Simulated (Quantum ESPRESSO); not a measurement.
**How a distortion at fixed volume moves the moments of DyAl**

How does a distortion at fixed volume change the magnetic state of DyAl?

Method: PBE; plane waves with SSSP 1.3 efficiency PBE potentials, no spin-orbit coupling, in Quantum ESPRESSO 7.5.

Most raw output is cut from this account.

## (1) Starting point

It takes space group Pm-3m (No. 221, cubic). Conventional cell: a = 3.584 Å, b = 3.584 Å, c = 3.584 Å, α = 90.00°, β = 90.00°, γ = 90.00°. Dy has 8 Al at 3.10 Å nearest. Nearest to Al lie 8 Dy at 3.10 Å. Farther neighbours are not listed.

Coordinates:

```cif
data_structure
_symmetry_space_group_name_H-M 'P 1'
_symmetry_Int_Tables_number 1
_cell_length_a 3.5836
_cell_length_b 3.5836
_cell_length_c 3.5836
_cell_angle_alpha 90.000
_cell_angle_beta 90.000
_cell_angle_gamma 90.000
_cell_volume 46.02
loop_
_atom_site_label
_atom_site_type_symbol
_atom_site_fract_x
_atom_site_fract_y
_atom_site_fract_z
_atom_site_occupancy
Dy1 Dy 0.50000 0.50000 0.50000 1
Al2 Al 0.00000 0.00000 0.00000 1
```

The cell comes from Materials Project 2023-11-01, a database of computed structures, and need not be the stable phase.

## (2) Factor along z 0.92, ferro +

Lengths along Cartesian z scale by the factor and those normal to it by its inverse root. Atoms keep their fractional places. Seeded atoms are those given a starting moment.

File pw.in:

```
&CONTROL
  calculation = 'scf'
  prefix = 'pwscf'
  outdir = './tmp'
  pseudo_dir = './pseudo'
  disk_io = 'nowf'
  tprnfor = .true.
  tstress = .true.
/
&SYSTEM
  ibrav = 0
  nat = 2
  ntyp = 2
  ecutwfc = 50
  ecutrho = 400
  nbnd = 21
  occupations = 'smearing'
  smearing = 'fd'
  degauss = 0.00734986
  nspin = 2
  starting_magnetization(1) = 0.25
  starting_magnetization(2) = 0
/
&ELECTRONS
  conv_thr = 4d-09
  electron_maxstep = 150
  mixing_beta = 0.3
/
ATOMIC_SPECIES
Dy    162.5000 Dy.paw.z_20.atompaw.wentzcovitch.v1.2.upf
Al     26.9815 Al.pbe-n-kjpaw_psl.1.0.0.UPF
CELL_PARAMETERS angstrom
   3.7361231129    0.0000000000    0.0000000000
   0.0000000000    3.7361231129    0.0000000000
   0.0000000000    0.0000000000    3.2968783280
ATOMIC_POSITIONS crystal
Dy      0.5000000000    0.5000000000    0.5000000000
Al      0.0000000000    0.0000000000    0.0000000000
K_POINTS automatic
8 8 8 0 0 0
```

On the command line:

```bash
$ OMP_NUM_THREADS=1 mpirun -n 2 pw.x -nk 2 -in pw.in > pw.out
```

Run time: 3.4 min. Hardware: 2 MPI ranks of Arm Neoverse N1, shared host; peak memory 0.6 GiB; 6.9 min of CPU time.

Spin moment in the atom's sphere by atom:

```
atom  spin moment in the atom's sphere (μB)
 Dy1                                   4.73
 Al2                                  -0.04
```

Read from the output:

| Property | Result |
| --- | --- |
| smearing term TS | 0.1824 eV |
| pressure | 1.605 GPa |
| magnetization | 4.739 μB |
| absolute magnetization | 4.836 μB |
| final state | ferromagnetic |

## (3) Factor along z 0.92, antiferro q=(0,0,1/2) +-

The wavevector q is in fractions of the reciprocal vectors of the crystal's primitive cell, as the cells of these inputs are built from it; moments change sign between cells as cos(2π q·R).

File pw.in:

```
&CONTROL
  calculation = 'scf'
  prefix = 'pwscf'
  outdir = './tmp'
  pseudo_dir = './pseudo'
  disk_io = 'nowf'
  tprnfor = .true.
  tstress = .true.
/
&SYSTEM
  ibrav = 0
  nat = 4
  ntyp = 3
  ecutwfc = 50
  ecutrho = 400
  nbnd = 32
  occupations = 'smearing'
  smearing = 'fd'
  degauss = 0.00734986
  nspin = 2
  starting_magnetization(1) = 0.25
  starting_magnetization(2) = -0.25
  starting_magnetization(3) = 0
/
&ELECTRONS
  conv_thr = 8d-09
  electron_maxstep = 150
  mixing_beta = 0.3
/
ATOMIC_SPECIES
Dy1   162.5000 Dy.paw.z_20.atompaw.wentzcovitch.v1.2.upf
Dy2   162.5000 Dy.paw.z_20.atompaw.wentzcovitch.v1.2.upf
Al     26.9815 Al.pbe-n-kjpaw_psl.1.0.0.UPF
CELL_PARAMETERS angstrom
   3.7361231129    0.0000000000    0.0000000000
   0.0000000000    3.7361231129    0.0000000000
   0.0000000000    0.0000000000    6.5937566560
ATOMIC_POSITIONS crystal
Dy1     0.5000000000    0.5000000000    0.2500000000
Dy2     0.5000000000    0.5000000000    0.7500000000
Al      0.0000000000    0.0000000000    0.0000000000
Al      0.0000000000    0.0000000000    0.5000000000
K_POINTS automatic
8 8 4 0 0 0
```

Run time: 19 min. Hardware: 2 MPI ranks; peak memory 1.1 GiB; 39 min of CPU time.

Spin moment in the atom's sphere by atom:

```
atom  spin moment in the atom's sphere (μB)
 Dy1                                   4.75
 Dy2                                  -4.74
 Al3                                   0.00
 Al4                                   0.00
```

This step gave:

| Property | Result |
| --- | --- |
| smearing term TS | 0.3905 eV |
| pressure | 1.611 GPa |
| magnetization | 0.024 μB |
| absolute magnetization | 9.72 μB |
| final state | antiferromagnetic |

## (4) Factor along z 0.92, no spin polarisation

File pw.in:

```
&CONTROL
  calculation = 'scf'
  prefix = 'pwscf'
  outdir = './tmp'
  pseudo_dir = './pseudo'
  disk_io = 'nowf'
  tprnfor = .true.
  tstress = .true.
/
&SYSTEM
  ibrav = 0
  nat = 2
  ntyp = 2
  ecutwfc = 50
  ecutrho = 400
  nbnd = 18
  occupations = 'smearing'
  smearing = 'fd'
  degauss = 0.00734986
/
&ELECTRONS
  conv_thr = 4d-09
  electron_maxstep = 150
  mixing_beta = 0.3
/
ATOMIC_SPECIES
Dy    162.5000 Dy.paw.z_20.atompaw.wentzcovitch.v1.2.upf
Al     26.9815 Al.pbe-n-kjpaw_psl.1.0.0.UPF
CELL_PARAMETERS angstrom
   3.7361231129    0.0000000000    0.0000000000
   0.0000000000    3.7361231129    0.0000000000
   0.0000000000    0.0000000000    3.2968783280
ATOMIC_POSITIONS crystal
Dy      0.5000000000    0.5000000000    0.5000000000
Al      0.0000000000    0.0000000000    0.0000000000
K_POINTS automatic
8 8 8 0 0 0
```

Wall time 1.8 min (2 MPI ranks); peak memory 0.53 GiB.

Numbers from this step:

```
smearing term TS : 0.7125 eV
pressure         : 1.169 GPa
final state      : non-magnetic (no spin polarisation)
```

## (5) Factor along z 1.04, no spin polarisation

pw.in, as its differences from that of step 4:

```diff
@@ -29,5 +29,5 @@
 CELL_PARAMETERS angstrom
-   3.7361231129    0.0000000000    0.0000000000
-   0.0000000000    3.7361231129    0.0000000000
-   0.0000000000    0.0000000000    3.2968783280
+   3.5139730202    0.0000000000    0.0000000000
+   0.0000000000    3.5139730202    0.0000000000
+   0.0000000000    0.0000000000    3.7269059360
 ATOMIC_POSITIONS crystal
```

Elapsed: 70 s, on 2 MPI ranks; peak memory 0.53 GiB.

Residual by cycle:

cycle, log10 residual and a bar from the least value:
```
        1        1.8 ########################
        2        2.9 ##############################
        4        1.2 ####################
        5        1.5 #####################
        6        1.5 ######################
        7        1.4 #####################
        9        1.7 #######################
       10       -0.1 ############
       11        0.3 ##############
       12       -0.3 ###########
       14       -2.0 
       15       -1.7 ##
```

The run was cut off at its time limit.

After 15 cycles the residual stands at 0.018.

## (6) All points

The runs not shown differ from these in the moved quantity alone.

States, by row:

```csv
tetragonal,ferro +,"antiferro q=(0,0,1/2) +-",no spin polarisation
0.92,ferromagnetic,antiferromagnetic,non-magnetic
0.96,ferromagnetic,-,non-magnetic
1,ferromagnetic,-,non-magnetic
1.04,ferromagnetic,-,-
1.08,-,-,-
```

The largest site moment by tetragonal:

```
tetragonal (factor)  ferro + (μB)  antiferro q=(0,0,1/2) +- (μB)
             0.9200          4.73                           4.75
             0.9600          4.71                              -
             1.0000          4.73                              -
             1.0400          4.73                              -
             1.0800             -                              -
```

Energy less that of the parallel start against tetragonal; values in meV a seeded atom:

| tetragonal (factor) | antiferro q=(0,0,1/2) +- | no spin polarisation |
| --- | --- | --- |
| 0.9200 | 28.9 | 3553 |
| 0.9600 | - | 3572 |
| 1.0000 | - | 3498 |
| 1.0400 | - | - |
| 1.0800 | - | - |

Energy over the lowest against tetragonal; values in meV an atom:

```csv
tetragonal (factor),ferro +,"antiferro q=(0,0,1/2) +-",no spin polarisation
0.9200,20.8,35.2,1797
0.9600,0,-,1786
1.0000,33.8,-,1783
1.0400,38.3,-,-
1.0800,-,-,-
```

## (7) Outcome

```
moment, parallel start       : 4.71 to 4.73 μB
states met from these starts : antiferromagnetic and ferromagnetic
```

**Reading.** The moment of the parallel start goes from 4.73 μB at 0.92 to 4.73 μB at 1.04, by way of 4.71 μB. The net moment of the cell goes from 4.74 to 4.74 μB. The radius of the spheres follows the nearest distance, so part of the change of the site moments is the spheres'. The largest moment of the start antiferro q=(0,0,1/2) +- lies between 4.75 and 4.75 μB. Dashes mark runs that did not finish or were not started for lack of time. The start antiferro q=(0,0,1/2) +- lies over the parallel one at every finished point, by 28.9 meV a seeded atom. Open 4f shells have many stationary orbital fillings, so the state need not be the lowest, and spin-only moments miss the orbital part. Without a U the 4f states are treated as itinerant, which they seldom are. Energies are free energies at an electronic temperature of 1160 K, which lowers moments and differences where the moments are itinerant.

[Logs and program files are shortened in this print: banners, set-up blocks, solver, clock and traceback lines can be left out without a mark of their own.]

[Logs are printed without paths, hosts, clocks, repeated set-up lines and the standing remarks that a program may print on its own settings, such as how far it seeks lower states.]

[Hosts, paths, dates, database ids (printed as entryN), source tags and the programs' standing remarks are cut or masked in the printed files.]

[Where a cell is said to come from a database of computed structures, the database is the Materials Project.]
